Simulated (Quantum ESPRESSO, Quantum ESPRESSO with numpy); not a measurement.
# Band extrema and thermoelectric coefficients of GaAs (3C polytype, cell built by hand), part 2 of 2

Wanted: the gap, valleys, effective masses and constant-relaxation-time transport of GaAs (3C polytype, cell built by hand).

Quantum ESPRESSO 7.5; DFT PBEsol, scalar-relativistic, plane waves, GBRV ultrasoft pseudopotentials.

So far. Step 6 (Bands along a path): On this path the gap is direct, 0.44 eV, with the valence top at Γ and the conduction bottom at Γ. Step 9 (Effective masses): The refined gap is 0.442 eV, within a few meV of the value on the ground-state mesh. The valence top is threefold here, which spin–orbit coupling would split.

## (10) Transport from the interpolated bands (continued)

Rigid bands, constant relaxation time; rows that the mesh does not resolve are left out; x, y and z agree. Transport, by row:

```csv
T (K),"doping (cm^-3, + holes)",mu - E_VBM (eV),S x (uV/K),sigma/tau x (1/(Ω m s)),kappa_e/tau x (W/(m K s)),S² sigma/tau x (W/(m K² s)),"R_H, B along z (cm³/C)",Lorenz number (1e-8 V²/K²),conductivity mass (m_e),minority/majority carriers,mean S with tau ~ 1/DOS (uV/K)
300,-1.00e21,1.347,-29.6,1.35e20,9.99e14,1.19e11,-0.0051,2.46,0.208,6.80e-25,17.8
300,-3.00e20,1.128,-42.1,5.19e19,3.67e14,9.20e10,-0.0179,2.35,0.163,1.10e-20,-18.8
300,-1.00e20,1.007,-69.8,2.09e19,1.53e14,1.02e11,-0.0586,2.44,0.135,3.50e-18,21.5
300,1.00e17,0.1466,735.9,7.28e15,4.60e10,3.95e9,82.4,2.1,0.387,2.60e-5,629.4
300,1.00e18,0.0868,538.2,7.29e16,4.43e11,2.11e10,8.24,2.02,0.386,2.60e-7,466.4
300,3.00e18,0.0578,444.1,2.20e17,1.33e12,4.33e10,2.73,2.02,0.385,2.80e-8,373.2
300,1.00e19,0.0247,342.2,7.39e17,4.44e12,8.66e10,0.807,2,0.381,2.40e-9,273.7
300,3.00e19,-0.0089,252.4,2.27e18,1.33e13,1.45e11,0.257,1.96,0.372,2.10e-10,191.4
300,1.00e20,-0.056,158.9,7.95e18,4.47e13,2.01e11,0.0694,1.87,0.354,1.00e-11,122.7
300,3.00e20,-0.1259,79.5,2.44e19,1.53e14,1.54e11,0.0205,2.09,0.347,2.30e-13,58.6
300,1.00e21,-0.282,36.9,7.20e19,5.19e14,9.79e10,0.00564,2.4,0.392,1.70e-16,19.1
600,-1.00e21,1.329,-57.2,1.32e20,1.98e15,4.30e11,-0.00518,2.5,0.214,6.30e-13,13.1
600,-3.00e20,1.115,-82.7,5.05e19,7.11e14,3.45e11,-0.0181,2.35,0.167,1.30e-10,-8.9
600,-1.00e20,0.9824,-117.3,2.02e19,3.23e14,2.78e11,-0.0601,2.66,0.139,5.20e-9,67.6
600,-3.00e19,0.8631,-109.9,8.20e18,1.77e14,9.90e10,-0.22,3.6,0.103,1.70e-7,39.3
600,1.00e17,0.3249,-112,5.32e16,9.03e12,6.67e8,-45.6,28.3,-,0.42,-345.9
600,1.00e18,0.2335,521.8,8.57e16,6.24e12,2.33e10,2.38,12.1,0.333,0.013,-379.3
600,3.00e18,0.177,512.6,2.36e17,4.36e12,6.20e10,2.07,3.08,0.359,0.0014,-24.8
600,1.00e19,0.1136,420,7.79e17,8.58e12,1.37e11,0.67,1.84,0.362,1.30e-4,297.4
600,3.00e19,0.0534,327,2.34e18,2.44e13,2.51e11,0.222,1.73,0.361,1.30e-5,272.5
600,1.00e20,-0.0205,225.9,7.86e18,8.32e13,4.01e11,0.0645,1.76,0.359,9.60e-7,184.9
600,3.00e20,-0.1096,139.2,2.34e19,2.70e14,4.53e11,0.0203,1.92,0.362,5.70e-8,104.6
600,1.00e21,-0.2734,71.5,7.13e19,9.65e14,3.64e11,0.00559,2.26,0.395,7.20e-10,40.7
900,-3.00e20,1.089,-121.3,4.82e19,1.06e15,7.10e11,-0.0186,2.44,0.175,4.80e-7,22.5
900,-1.00e20,0.9421,-158.5,1.93e19,4.99e14,4.84e11,-0.0622,2.88,0.146,9.60e-6,51.6
900,-3.00e19,0.8009,-165,7.57e18,2.61e14,2.06e11,-0.231,3.83,0.112,2.00e-4,-1.9
900,-1.00e19,0.6662,-162.2,3.36e18,1.16e14,8.83e10,-0.696,3.86,0.0842,0.0033,-66.2
900,-1.00e18,0.4559,-195.8,6.88e17,4.90e13,2.64e10,-3.97,7.92,-,0.34,-177.6
900,-1.00e17,0.4145,-154,4.88e17,5.93e13,1.16e10,-5.14,13.5,-,0.9,-210.1
900,1.00e17,0.4054,-136.1,4.57e17,6.23e13,8.46e9,-5.31,15.2,-,0.9,-218.3
900,1.00e18,0.368,-18.7,3.71e17,7.43e13,1.29e8,-5.1,22.3,-,0.36,-251.6
900,3.00e18,0.3102,246,3.77e17,7.48e13,2.28e10,-1.87,22,-,0.085,-291.9
900,1.00e19,0.2221,418,8.13e17,4.51e13,1.42e11,0.363,6.16,0.35,0.0092,-242.5
900,3.00e19,0.1348,367.9,2.31e18,4.74e13,3.12e11,0.198,2.28,0.367,0.001,72.5
900,1.00e20,0.032,271.3,7.62e18,1.25e14,5.61e11,0.0613,1.82,0.37,8.10e-5,198.5
900,3.00e20,-0.0798,183.1,2.25e19,3.83e14,7.54e11,0.0198,1.89,0.376,6.40e-6,138.3
900,1.00e21,-0.2588,103.5,7.00e19,1.34e15,7.51e11,0.00548,2.13,0.402,1.90e-7,64.3
```

Mean of the diagonal. Table of Seebeck coefficient by p-type doping:

```csv
p-type doping (cm^-3),300 K (μV/K),600 K (μV/K),900 K (μV/K)
1.0e17,736,-112,-136
1.0e18,538,522,-18.7
3.0e18,444,513,246
1.0e19,342,420,418
3.0e19,252,327,368
1.0e20,159,226,271
3.0e20,79.5,139,183
1.0e21,36.9,71.5,104
```

Table of density of states by energy, zero at the valence-band maximum; read off at these points:

energy (eV), density of states (states/eV/cell) and a bar:
```
    -1.50       1.36 ##############################
    -1.44       1.34 #############################
    -1.40       1.37 ##############################
    -1.30       1.24 ###########################
    -1.20       1.26 ###########################
    -1.10       1.09 ########################
    -1.00       0.81 ##################
    -0.94       0.83 ##################
    -0.90       0.72 ################
    -0.80       0.61 #############
    -0.70       0.54 ############
    -0.60       0.46 ##########
    -0.50       0.37 ########
    -0.40       0.34 #######
    -0.30       0.28 ######
    -0.20       0.20 ####
    -0.10       0.14 ###
     0.00       0.01 
     0.10       0.00 
     0.20       0.00 
     0.30       0.00 
     0.40       0.00 
     0.50       0.00 
     0.60       0.00 
     0.70       0.00 
     0.80       0.00 
     0.90       0.00 
     1.00       0.06 #
     1.10       0.06 #
     1.20       0.12 ###
     1.30       0.15 ###
     1.40       0.28 ######
     1.50       0.47 ##########
     1.60       0.62 #############
     1.70       0.72 ################
     1.80       0.84 ##################
     1.90       0.92 ####################
     1.92       1.06 #######################
```

The hot, lightly doped rows show conduction by both carriers. Its onset is set by the gap, which a semilocal level does not get right.

Settings: bands on 18×18×18 points, 1247 star functions (5 a point), sums on 108×108×108; no shift of the gap.

The thermal density-of-states mass of electrons, 0.045 mₑ, differs from 0.026 mₑ from the curvature and the valley count: the sum on the mesh is rough for so light a band.

## (11) What came out

* gap: 0.442 eV, direct
* valence-band maximum: Γ
* conduction-band minimum: Γ
* electron masses (mₑ): 0.0261, 0.0261, 0.0261
* hole masses along [100], from the top branch down (mₑ): 0.34, 0.34, 0.026
* hole masses along [111], from the top branch down (mₑ): 0.8, 0.8, 0.024
* Seebeck coefficient at 300 K, p-type 1e19 cm⁻³ (x, y, z): 342, 342, 342 µV/K

In words: GaAs (3C polytype, cell built by hand) has a direct gap of 0.44 eV at this level, from Γ to Γ, with conductivity masses of 0.026 mₑ (from the curvature) for electrons and 0.39 mₑ (thermal average) for holes. The conduction valley is nearly isotropic. It turns non-parabolic quickly (2.2 per eV), so the mass rises with filling. The valence top is 3-fold degenerate, so holes have several branches whose masses depend on direction. Spin–orbit coupling, left out here, would split a branch off, which lowers the hole density of states and the p-type Seebeck coefficient. At 1e20 cm⁻³ and 300 K the power factor over τ is larger for holes, by a factor of 2.0; equal relaxation times are assumed, which favours heavy bands. At low doping and high temperature, carriers excited across this gap cut the Seebeck coefficient and raise the Lorenz number. In a two-band k·p picture mₑ/m* = 1 + E_P/E_g, which gives a Kane energy of 16 eV: the mass scales with the gap, so a level that opens the gap makes the electrons heavier. Between 1e17 and 1e18 cm⁻³ the Seebeck coefficient of holes falls by 198 µV/K, the (k/e) ln 10 = 198 µV/K a decade of a non-degenerate gas. Semilocal functionals usually give gaps that are too small, and light masses that are too light along with them. Spin–orbit coupling is left out, which can shift and split bands of the heavier elements. The cell was built by hand with ideal stacking and relaxed free-standing, without a substrate.

Computed beside measured:

| quantity | measured | PBEsol GBRV ultrasoft, Quantum ESPRESSO |
| --- | --- | --- |
| lattice constant a (Å) | 5.653 | 5.656 (+0.1 %) |
| band gap (direct gap) (eV) | 1.418 | 0.44 (-0.98 eV) |

Measured values from pmc:9457441 (2022) and arxiv:0805.2212 (2008).

Verdict: The lattice constant a is off by +0.1 %: good agreement. The band gap is off by -0.98 eV: a clear miss. Local and semilocal functionals usually give gaps below the measured ones. An optical gap can lie under the band gap by the exciton's binding. Zero-point and thermal motion shift the measured gap. The grades are ours: good and fair within 0.7 and 1.5 % for the lattice constant a. Zero-point motion and thermal expansion are not in the computed lattice constants.

Wall times in the study that this comes from, which may hold more runs than are used here (Quantum ESPRESSO's pw.x, PBEsol, GaAs, 2 atoms, cutoff 45 Ry), all on 4 MPI ranks of Arm Neoverse V2, shared host:

| run | k-mesh | dense mesh | runs | wall time |
| --- | --- | --- | --- | --- |
| SCF | 6×6×6 | – | 1 | 3.5 s |
| cell relaxation | 10×10×10 | – | 1 | 30 s |
| SCF | 10×10×10 | – | 1 | 10 s |
| states at fixed density | 18×18×18 | 18×18×18 | 1 | 21 s |
| bands at fixed density | – | – | 4 | 3.4 to 27 s each |

Each time is that of one step. Some steps read the files of earlier runs, which need not all be listed here.

[Launcher and loader lines and one remark on files are left out of these logs.]

[Logs are printed without paths, hosts, clocks, repeated set-up lines and the standing remarks that a program may print on its own settings, such as how far it seeks lower states.]

[Hosts, paths, dates, database ids (printed as entryN), source tags and the programs' standing remarks are cut or masked in the printed files.]
